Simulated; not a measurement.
**Sharvin conductance of Be (P6_3/mmc)**

Aim: how many channels does Be (P6_3/mmc) offer at the Fermi level, and how does that depend on direction?

Main program and level: unnamed code; plane-wave DFT, PBE, PAW files; ballistic transport by layer matching (Landauer), zero bias.

**1. Starting point**

It takes space group P6_3/mmc (No. 194, hexagonal). The conventional cell has a = 2.287 Å, b = 2.287 Å, c = 3.583 Å, α = 90.00°, β = 90.00°, γ = 120.00°. Be has 12 Be at 2.23 to 2.29 Å nearest.

**2. The bulk crystal**

A single point of the primitive cell comes first: the pressure and the density of states show where the cell and the Fermi level stand, and the states by energy give velocity sums over the whole Fermi surface.

Input file input.yaml:

```yaml
crystal:
  lattice:
    - [2.2866, 0.0, 0.0]
    - [-1.1433, 1.9802536883, 0.0]
    - [0.0, 0.0, 3.5833]
  atoms:
    - { symbol: Be, position: [0.3333333333, 0.6666666667, 0.25] }
    - { symbol: Be, position: [0.6666666667, 0.3333333333, 0.75] }
hamiltonian:
  xc: pbe
scf:
  occupations: { method: fermi_dirac, width: 0.05 }
kpoints:
  mp_grid: { grid: [20, 20, 11] }
output:
  states_by_energy: { minimum_broadening: 0.025 }
  dos: { projected: false, e_range: [-8, 6], de: 0.05 }
  forces: true
  stress: true
```

On the command line:

```sh
> dft run input.yaml --threads 4 --pin off --max-ram 15360MiB --backend cpu --events-out ev --progress --plain --runs-dir out
```

Numbers of over 12 decimals in the logs are rounded to 6 here.

The program printed:

```text
Engine: dft, x86_64-unknown-linux-gnu
Pseudopotentials: kind: paw
Pseudopotential: Be, paw, valence charge 2, recommended cutoff 420 eV (normal), Be.paw
Functional definition: PBE
  parameter kappa = 0.804
  parameter beta = 0.066725
  exchange = pbe_x(kappa = kappa, mu = beta*pi^2/3)
  correlation = pbe_c(beta = beta)
Crystal: 2 atoms, lattice volume = 16.225 Å³
Basis set: ecut = 420 eV, 311 PW (Γ), exchange–correlation on 32×32×48 points (8 copies of the dense FFT grid, shifted against one another)
Bands: 6, of which v1, the nominal top of the filled ones, is band 2 counted from 1 (1 counted from 0)
Symmetry: 24 space group operations
Space group: P63/mmc (ITA 194), of the structure as read, at distance tolerance 2.5e-5 Å
k-points: 264 of 4400
Non-local potential: Be, projectors of the file, l = 0: 2, l = 1: 2, l = 2: 1
PAW form: soft (Blöchl's): semilocal exchange-correlation on the pseudo side does not see the compensation charge
PAW one-centre angular grid: Be, 110 points (default); XC on 64 Gauss nodes
Initial density: superposition of atomic densities (neutral atoms: chi_scale 0, normalization atom), corrected by the library's trained network
Initial wavefunctions: pseudopotential atomic-orbital guess
Functional: x = pbe(κ = 0.804, μ = 0.219515), c = pbe(β = 0.066725)
SCF iter   1: F=—  HF=-185.524491 eV  |F-HF|=—  |Δ(HF+E_count)|=         —  Δρ=9.13e-4  dr2=8.89e-5  ethr=1.77e-3  ⟨swp⟩=5.4  Hψ=14287  notcnv=0
preconditioner: auto → none  [metal: Δε(μ)=0.045 eV  Ē_g=12.649 eV  σ=0.050 eV  W_gap=0.22  n_scr=2 (ndim 8)  ℏωp=18.4 eV  f_vac=0.000  D(μ)=0.10/eV (n_scr^D=0)  sad-step TF]
SCF iter   2: F=—  HF=-185.524593 eV  |F-HF|=—  |Δ(HF+E_count)|=   1.02e-4  Δρ=5.65e-4  dr2=3.58e-5  ethr=2.22e-6  ⟨swp⟩=1.4  Hψ=3809  notcnv=0
iter 3 did not close the SCF: its close was put off for the readings that it lacked (scf_convergence_deferred on its scf_iter line)
SCF iter   3: F=-185.524575 eV  HF=-185.524575 eV  |F-HF|=2.10e-7  |Δ(HF+E_count)|=   1.79e-5  Δρ=2.17e-5  dr2=4.34e-8  ethr=8.96e-7  ⟨swp⟩=1.0  Hψ=1584  notcnv=0
iter 4 did not close the SCF: its close was put off for the readings that it lacked (scf_convergence_deferred on its scf_iter line)
SCF iter   4: F=-185.524575 eV  HF=-185.524575 eV  |F-HF|=2.39e-10  |Δ(HF+E_count)|=   2.33e-7  Δρ=3.43e-6  dr2=1.49e-9  ethr=1.08e-9  ⟨swp⟩=2.1  Hψ=2010  notcnv=0
iter 5 did not close the SCF: its close was put off for the readings that it lacked (scf_convergence_deferred on its scf_iter line)
SCF iter   5: F=-185.524575 eV  HF=-185.524575 eV  |F-HF|=2.59e-12  |Δ(HF+E_count)|=  2.00e-10  Δρ=4.86e-7  dr2=2.20e-11  ethr=3.72e-11  ⟨swp⟩=1.0  Hψ=1584  notcnv=0
SCF iter   6: F=-185.524575 eV  HF=-185.524575 eV  |F-HF|=1.14e-13  |Δ(HF+E_count)|=  3.58e-12  Δρ=2.39e-8  dr2=6.26e-14  ethr=1.00e-12  ⟨swp⟩=1.0  Hψ=3961  notcnv=0
SCF 1 converged in 6 iterations: F = -185.524575 eV  dr2 = 6.26e-14
  greatest PAW one-centre occupation: 0.355 electrons in one spin orbital (limit 2), on the Be atom at site 1 (counted from 0), in its partial waves of l = 0
NSCF: frozen V_eff on 8 k-points
SCF converged after 6 iterations
Free energy (F): -185.524575 eV
Harris-Foulkes:  -185.524575 eV  (|F-HF|=1.14e-13)
Internal energy: -185.523688 eV  (E = F + TS)
E sigma→0 (E₀):  -185.524132 eV
Entropy (-TS):   -0.000887 eV (-0.443 meV/atom)
Fermi energy:    7.810251 eV
--- Per-component energies (eV) ---
  E_band       = 11.628272
  E_kinetic    = 41.395676
  E_local      = 5.449804  (includes V_loc(G=0)·N_el)
  E_nonlocal   = 8.779966
  E_hartree    = 0.081283
  E_xc         = -39.355832
  E_vxc        = -41.343643  (∫ρ·V_xc dr)
  E_paw        = -119.104589  (= ΣΔE_a)
  E_vpaw       = -2.816096  (= ΣTr[D̂ρ^β])
  E_aug_tail   = -0.000001  (compensation charges beyond the density's cutoff)
  E_ewald      = -82.769995
  E_smearing   = -0.000887  (= −TS)
  E_closure    = 0.000000  (closes the sum)
  Σ components = -185.524575   (vs F -185.524575, Δ=0.00e0)
--- Forces (eV/Å), atoms counted from 1 ---
  atom   1  Be     0.00000000     0.00000000     0.00000000
  atom   2  Be     0.00000000    -0.00000000     0.00000000
  max |Σ_I F_I| component: 3.70e-17 eV/Å
--- Stress (GPa, compression-positive) ---
       -2.915887      -0.000000       0.000000
       -0.000000      -2.915887       0.000000
        0.000000       0.000000      -2.983141
  P = ⅓ Tr σ = -2.9383 GPa (-29.383 kbar)
--- Band table (eV; the first three rows and the last of 264) ---
  k-point 0: bands = ["-3.3180", "3.5820", "8.9966", "23.4618", "23.4618", "26.2893"]
  k-point 1: bands = ["-3.2466", "3.1546", "9.5889", "23.5265", "23.5265", "26.2664"]
  k-point 2: bands = ["-3.0325", "2.2136", "11.0226", "23.7168", "23.7168", "26.1839"]
  k-point 263: bands = ["6.5212", "6.5720", "8.0659", "8.9029", "13.9509", "14.1145"]
```

Run time: 8.8 s. Hardware: 4 threads of AMD EPYC 9R45, shared host; peak memory 0.65 GiB.

Reading the cycles: dr2 is the Hartree energy of the density residual (eV), the measure of convergence; HF is the Harris–Foulkes estimate of the energy, which meets the free energy F at convergence.

This step gave:

```
free energy             : -185.5246 eV
energy at zero smearing : -185.5241 eV
Fermi energy            : 7.810 eV
pressure                : -2.938 GPa
```

Cut short of the highest computed levels, where the bands run out. Density of states against energy, zero at the Fermi level; read off at these points:

| energy (eV) | density of states (states/eV a cell) |
| --- | --- |
| -8.00 | 0.307 |
| -7.50 | 0.333 |
| -7.00 | 0.357 |
| -6.50 | 0.383 |
| -6.00 | 0.412 |
| -5.50 | 0.445 |
| -5.00 | 0.512 |
| -4.50 | 0.557 |
| -4.00 | 0.523 |
| -3.50 | 0.489 |
| -3.00 | 0.537 |
| -2.80 | 0.705 |
| -2.50 | 0.554 |
| -2.00 | 0.457 |
| -1.50 | 0.433 |
| -1.00 | 0.273 |
| -0.50 | 0.168 |
| -0.30 | 0.272 |
| 0.00 | 0.126 |
| 0.50 | 0.0960 |
| 1.00 | 0.153 |
| 1.50 | 0.509 |
| 1.85 | 1.12 |
| 2.00 | 1.00 |
| 2.50 | 0.611 |
| 3.00 | 0.515 |
| 3.50 | 0.488 |
| 4.00 | 0.490 |
| 4.50 | 0.480 |
| 5.00 | 0.450 |
| 5.50 | 0.396 |
| 6.00 | 0.744 |

The pressure of -2.9 GPa shows that this functional would shrink the cell, by an amount that the stiffness sets; the lattice is kept as given.

**3. Current along the normal of (001)**

The cell is set up so that its first two vectors span the (001) plane. A perfect crystal passes every channel, so the count of right-moving states at the Fermi level is the result. The mesh across the current, 42×42, is finer than the density's, because channels open and close sharply across the zone. Energies from -0.27 to 0.27 eV in steps of 0.036 eV cover the slope of the Fermi function at 300 K, so the program can form a conductance.

input.yaml, the sections that differ from step 2:

```yaml
crystal:
  lattice:
    - [2.2866, 0.0, 0.0]
    - [-1.1433, 1.9802536883, 0.0]
    - [0.0, 0.0, 3.5833]
  atoms:
    - { symbol: Be, position: [0.6666666667, 0.3333333333, 0.25] }
    - { symbol: Be, position: [0.3333333333, 0.6666666667, 0.75] }
output:
  transmission:
    leads: [[0, 0]]
    kmesh: [42, 42]
    e_range: [-0.27, 0.27]
    de: 0.036
# hamiltonian, scf, kpoints: as in step 2
```

The program printed:

```text
[...]
Crystal: 2 atoms, lattice volume = 16.225 Å³
Basis set: ecut = 420 eV, 311 PW (Γ)
Bands: 6, of which v1, the nominal top of the filled ones, is band 2 counted from 1 (1 counted from 0)
Symmetry: 24 space group operations
[...]
k-points: 264 of 4400
[...]
SCF iter   1: F=—  HF=-185.524688 eV  |F-HF|=—  |Δ(HF+E_count)|=         —  Δρ=9.14e-4  dr2=8.92e-5  ethr=1.77e-3  ⟨swp⟩=5.5  Hψ=14292  notcnv=0
[...]
SCF iter   6: F=-185.524683 eV  HF=-185.524683 eV  |F-HF|=0.00e0  |Δ(HF+E_count)|=  2.42e-12  Δρ=2.31e-8  dr2=5.67e-14  ethr=1.00e-12  ⟨swp⟩=1.0  Hψ=3961  notcnv=0
SCF 1 converged in 6 iterations: F = -185.524683 eV  dr2 = 5.67e-14
[...]
transmission: 85 of 845 steps passed
transmission: 170 of 845 steps passed
[...]
transmission: 845 of 845 steps passed
SCF converged after 6 iterations
Free energy (F): -185.524683 eV
[...]
Internal energy: -185.523796 eV  (E = F + TS)
E sigma→0 (E₀):  -185.524239 eV
Entropy (-TS):   -0.000887 eV (-0.443 meV/atom)
Fermi energy:    7.810430 eV
[...]
--- Band table (eV; the first three rows and the last of 264) ---
[...]
--- Transmission ---
  basis      : 37 plane waves across, 5 finite elements along
  points     : 169, standing for a mesh of 42 x 42
  filling    : by the input's occupations and mesh, since the crystals that have channels conduct as metals do. If one of these is a semiconductor, that mesh has misplaced its level
  energies   : 16 from -0.270000 to 0.270000 eV about the Fermi level, 0.036000 eV apart; the leads are filled to 0.000000 eV, and channels, transmission and decay are at 0.018000 eV
  crystal 0  : Be2, at the sites [0, 0], period 3.5833 Å: whole cells are its period
    offset         : up to 0.0000 Å between an atom of the period and one for which it stands
    filled         : 98.4 meV under the level at which it is neutral
    channels       : 1.984127e-1 a spin
    conductance    : 3.2594e14 S/m² at 300 K; may be off by some 0.0 % by where its bands' edges are placed, 12.9 % from the k-mesh, 0.6 % from the distance to neutral
    slowest decay  : 0.0212 /Å at (0.3095, 0.1429)
```

The job ended after 3.3 s (4 threads; peak memory 0.36 GiB; 11 s of CPU time).

Numbers from this step:

| Property | Result |
| --- | --- |
| free energy | -185.5247 eV |
| energy at zero smearing | -185.5242 eV |
| cell area | 4.528 Å² |
| ballistic conductance of the lead | 3.26e14 S/m² |
| estimated errors of the lead's conductance | 0, 12.9, 0.6 % (band edges, k-mesh, distance from neutral) |
| lead conductance per cell | 0.1905 G₀ |

Per spin. The open channels, zone mean, lead by energy, zero at the Fermi level:

| energy (eV) | open channels, zone mean, lead |
| --- | --- |
| -0.270 | 0.246 |
| -0.234 | 0.236 |
| -0.198 | 0.229 |
| -0.162 | 0.212 |
| -0.126 | 0.212 |
| -0.090 | 0.198 |
| -0.054 | 0.185 |
| -0.018 | 0.185 |
| 0.018 | 0.198 |
| 0.054 | 0.198 |
| 0.090 | 0.202 |
| 0.126 | 0.185 |
| 0.162 | 0.161 |
| 0.198 | 0.154 |
| 0.234 | 0.158 |
| 0.270 | 0.137 |

Open channels over k1 and k2. At -0.0180 eV from the Fermi level (the log's summary may quote the solved energy on the other side of it).

Values, 12 rows by 16 columns, each cell a mean:
```
0.00 0.00 0.00 0.84 1.00 0.81 0.29 0.00 0.00 0.00 0.00 0.05 0.60 0.00 0.00 0.00
0.00 0.03 0.49 0.38 0.14 0.14 0.27 0.29 0.29 0.04 0.00 0.00 0.04 0.59 0.03 0.00
0.78 0.96 0.16 0.00 0.00 0.00 0.00 0.00 0.00 0.38 0.73 0.71 0.69 0.29 0.18 0.56
0.67 0.90 0.00 0.00 0.00 0.00 0.00 0.00 0.00 0.00 0.05 0.63 0.95 0.00 0.00 0.05
0.07 0.63 0.12 0.00 0.00 0.00 0.00 0.00 0.00 0.00 0.00 0.00 0.48 0.33 0.00 0.00
0.00 0.04 0.34 0.00 0.00 0.00 0.00 0.00 0.00 0.00 0.00 0.00 0.01 0.35 0.03 0.00
0.00 0.00 0.19 0.24 0.00 0.00 0.00 0.00 0.00 0.00 0.00 0.00 0.00 0.08 0.35 0.00
0.00 0.00 0.00 0.76 0.22 0.00 0.00 0.00 0.00 0.00 0.00 0.00 0.00 0.00 0.56 0.42
0.47 0.02 0.00 0.57 0.99 0.44 0.01 0.00 0.00 0.00 0.00 0.00 0.00 0.00 0.52 1.00
0.43 0.20 0.49 0.49 0.43 0.51 0.54 0.29 0.00 0.00 0.00 0.00 0.00 0.08 0.73 0.61
0.00 0.00 0.10 0.29 0.00 0.00 0.00 0.00 0.29 0.41 0.43 0.43 0.55 0.54 0.03 0.00
0.00 0.00 0.00 0.54 0.49 0.00 0.00 0.00 0.00 0.01 0.35 0.86 0.97 0.14 0.00 0.00
```
Columns: k1 (b1) from -0.5 to 0.476; rows upwards: k2 (b2) from -0.5 to 0.476.

K parallel (0, 0); listed up to 1.5 Å⁻¹. Table of Im kz of the slowest decaying states by energy, zero at the Fermi level:

| energy (eV) | Im kz of the slowest decaying states (Å⁻¹) |
| --- | --- |
| -0.270 | 0.213 |
| -0.234 | 0.211 |
| -0.198 | 0.209 |
| -0.162 | 0.207 |
| -0.126 | 0.205 |
| -0.090 | 0.203 |
| -0.054 | 0.200 |
| -0.018 | 0.198 |
| 0.018 | 0.196 |
| 0.054 | 0.193 |
| 0.090 | 0.191 |
| 0.126 | 0.188 |
| 0.162 | 0.186 |
| 0.198 | 0.183 |
| 0.234 | 0.180 |
| 0.270 | 0.177 |

The program's largest error estimate for it is 13 %, from the k-mesh.

By hand: G/A = G0 N/A = 7.748×10⁻⁵ S × 0.1905 / 4.528×10⁻²⁰ m² = 0.326×10¹⁵ S/m², with N the thermal mean of the channels per spin.

**4. Current along the normal of (100)**

The cell is set up so that its first two vectors span the (100) plane. A perfect crystal passes every channel, so the count of right-moving states at the Fermi level is the result.

System of this step: Be. Symmetry: P6_3/mmc, No. 194, hexagonal system. Conventional cell: a = 2.287 Å, b = 2.287 Å, c = 3.583 Å, α = 90.00°, β = 90.00°, γ = 120.00°. Be has 12 Be at 2.23 to 2.29 Å nearest. built on the (1 0 0) plane.

Input file input.yaml:

```yaml
crystal:
  lattice:
    - [2.2866, 0.0, 0.0]
    - [0.0, 3.5833, 0.0]
    - [0.0, 0.0, 3.9605073766]
  atoms:
    - { symbol: Be, position: [0.5, 0.75, 0.1666666667] }
    - { symbol: Be, position: [0.0, 0.25, 0.3333333333] }
    - { symbol: Be, position: [0.0, 0.75, 0.6666666667] }
    - { symbol: Be, position: [0.5, 0.25, 0.8333333333] }
hamiltonian:
  xc: pbe
scf:
  occupations: { method: fermi_dirac, width: 0.05 }
kpoints:
  mp_grid: { grid: [17, 11, 10] }
output:
  transmission:
    leads: [[0, 0]]
    kmesh: [36, 24]
    e_range: [-0.27, 0.27]
    de: 0.036
```

The program printed:

```text
[...]
Crystal: 4 atoms, lattice volume = 32.451 Å³
Basis set: ecut = 420 eV, 629 PW (Γ)
Bands: 8, of which v1, the nominal top of the filled ones, is band 4 counted from 1 (3 counted from 0)
Symmetry: 16 space group operations
[...]
k-points: 324 of 1870
[...]
SCF iter   1: F=—  HF=-371.046707 eV  |F-HF|=—  |Δ(HF+E_count)|=         —  Δρ=1.04e-3  dr2=2.37e-4  ethr=1.77e-3  ⟨swp⟩=5.6  Hψ=18783  notcnv=0
[...]
SCF iter   6: F=-371.046661 eV  HF=-371.046661 eV  |F-HF|=5.68e-14  |Δ(HF+E_count)|=  5.63e-12  Δρ=1.84e-8  dr2=7.65e-14  ethr=1.00e-12  ⟨swp⟩=1.0  Hψ=6480  notcnv=0
SCF 1 converged in 6 iterations: F = -371.046661 eV  dr2 = 7.65e-14
[...]
transmission: 125 of 1235 steps passed
transmission: 250 of 1235 steps passed
[...]
transmission: 1235 of 1235 steps passed
SCF converged after 6 iterations
Free energy (F): -371.046661 eV
[...]
Internal energy: -371.044544 eV  (E = F + TS)
E sigma→0 (E₀):  -371.045602 eV
Entropy (-TS):   -0.002117 eV (-0.529 meV/atom)
Fermi energy:    7.910806 eV
[...]
--- Band table (eV; the first three rows and the last of 324) ---
[...]
--- Transmission ---
  basis      : 69 plane waves across, 5 finite elements along
  points     : 247, standing for a mesh of 36 x 24
[...]
crystal 0  : Be4, at the sites [0, 0], period 3.9605 Å: whole cells are its period
[...]
filled         : 25.5 meV under the level at which it is neutral
    channels       : 4.212963e-1 a spin
[...]
slowest decay  : 0.0314 /Å at (0.4167, 0.2083)
```

Run time: 19 s. Hardware: 4 threads; peak memory 0.42 GiB; 66 s of CPU time.

Numbers from this step:

* free energy: -371.0467 eV
* energy at zero smearing: -371.0456 eV
* Fermi energy: 7.911 eV
* cell area: 8.194 Å²
* ballistic conductance of the lead: 3.96e14 S/m²
* estimated errors of the lead's conductance: 0, 12.8, 0.3 % (band edges, k-mesh, distance from neutral)
* lead conductance per cell: 0.4188 G₀

Per spin. The open channels, zone mean, lead by energy, zero at the Fermi level:

| energy (eV) | open channels, zone mean, lead |
| --- | --- |
| -0.270 | 0.479 |
| -0.234 | 0.465 |
| -0.198 | 0.456 |
| -0.162 | 0.463 |
| -0.126 | 0.447 |
| -0.090 | 0.421 |
| -0.054 | 0.421 |
| -0.018 | 0.417 |
| 0.018 | 0.421 |
| 0.054 | 0.417 |
| 0.090 | 0.407 |
| 0.126 | 0.426 |
| 0.162 | 0.426 |
| 0.198 | 0.426 |
| 0.234 | 0.433 |
| 0.270 | 0.426 |

Open channels over k1 and k2. At -0.0180 eV from the Fermi level (the log's summary may quote the solved energy on the other side of it).

Ten even steps from '_' (0.00) to '@' (3.00):
```
____________--______________________________________________--__________
__________------__________________________________________------________
__________------__________________________________________------________
________--------__________________________________________--------______
________--------__________________________________________--------______
________--------__________________________________________--------______
________--------__________________________________________--------______
________--------__________________________________________--------______
______----------__________________________________________----------____
****------------******______________________________******------------**
********--------************__________________************--------******
********@@@@@@@@******************************************@@@@@@@@******
********--------************__________________************--------******
****------------******______________________________******------------**
______----------__________________________________________----------____
________--------__________________________________________--------______
________--------__________________________________________--------______
________--------__________________________________________--------______
________--------__________________________________________--------______
________--------__________________________________________--------______
__________------__________________________________________------________
__________------__________________________________________------________
____________--______________________________________________--__________
________________________________________________________________________
```
Columns: k1 (b1) from -0.5 to 0.472; rows upwards: k2 (b2) from -0.5 to 0.458.

K parallel (0, 0); listed up to 1.5 Å⁻¹. The Im kz of the slowest decaying states by energy, zero at the Fermi level:

| energy (eV) | decay 1 (Å⁻¹) | decay 2 (Å⁻¹) |
| --- | --- | --- |
| -0.270 | 1.29 | - |
| -0.234 | 1.28 | - |
| -0.198 | 1.27 | - |
| -0.162 | 1.24 | 1.30 |
| -0.126 | 1.18 | 1.34 |
| -0.090 | 1.14 | 1.37 |
| -0.054 | 1.11 | 1.39 |
| -0.018 | 1.09 | 1.40 |
| 0.018 | 1.06 | 1.41 |
| 0.054 | 1.04 | 1.42 |
| 0.090 | 1.01 | 1.43 |
| 0.126 | 0.991 | 1.44 |
| 0.162 | 0.968 | 1.45 |
| 0.198 | 0.946 | 1.46 |
| 0.234 | 0.925 | 1.46 |
| 0.270 | 0.903 | 1.47 |

The ballistic conductance of the lead is 4.0e14 S/m², 22 % over the 3.3e14 S/m² of the last finished run, no more than the error estimates, leads' steps apart, of 13 and 13 % together.

(Part 1 of 3 ends here.)

[Logs are printed without paths, hosts, clocks, repeated set-up lines and the standing remarks that a program may print on its own settings, such as how far it seeks lower states.]

[Hosts, paths, dates, database ids (printed as entryN), source tags and the programs' standing remarks are cut or masked in the printed files.]
